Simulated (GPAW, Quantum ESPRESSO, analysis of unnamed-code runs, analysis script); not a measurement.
### Where C_Al puts its levels in AlP (F-43m) (GPAW)

The cell holds 54 atoms: 26 Al, 27 P and 1 C. Cell: a = 11.598 Å, b = 11.598 Å, c = 11.598 Å, α = 60.0°, β = 60.0°, γ = 60.0°. It derives from AlP (space group F-43m). Nearest the centre at fractional (0.333, 0.667, 0.667): C35 at 0.01 Å, P36 at 1.99 Å, P30 at 2.01 Å, P34 at 2.02 Å, P18 at 2.02 Å, Al53 at 3.78 Å, Al47 at 3.78 Å, Al31 at 3.78 Å.

```yaml
method: GPAW plane-wave PAW DFT, PBEsol; relaxation of all atoms of a defect supercell (and 4 further levels or steps)
program: GPAW 26.7.0 and analysis script
settings_of_one_run: k points one point (1/4, 1/4, 1/4), mode pw, nbands 117, convergence density: 1e-05, forces: 0.001, cutoff 550 eV, ecut scale 550, cell from relaxed with Quantum ESPRESSO at this level in an earlier run
cost: 4 runs, 39 min in all on 4 MPI ranks of Arm Neoverse V1, shared host (the runs of this entry)
notes: Keep in mind: PBEsol makes the gap too small and tends to spread out bound carriers; force components of up to 0.15 eV/Å remain in a run at the final settings.
gap_of_the_host: 1.45 eV
level_plus_1_over_0: 0.96 eV above the valence top
formation_energy_at_charge_plus_1_fermi_level_at_the_valence_top_the_exchanged_atoms_from_their_elements: 3.98 eV
formation_energy_at_charge_0_fermi_level_at_the_valence_top_the_exchanged_atoms_from_their_elements: 4.94 eV
```

With GPAW, C_Al has (+1/0) at 0.96 eV above the valence top, in a gap of 1.45 eV (charges 0 to +1 were run). The largest correction, 0.172 eV at charge +1, is 0.186 eV from the point charge and -0.014 eV from the shift.

[Logs are printed without paths, hosts, clocks, repeated set-up lines and the standing remarks that a program may print on its own settings, such as how far it seeks lower states.]

[Hosts, paths, dates, database ids (printed as entryN), source tags and the programs' standing remarks are cut or masked in the printed files.]

[This study's Quantum ESPRESSO runs used version 7.5.]
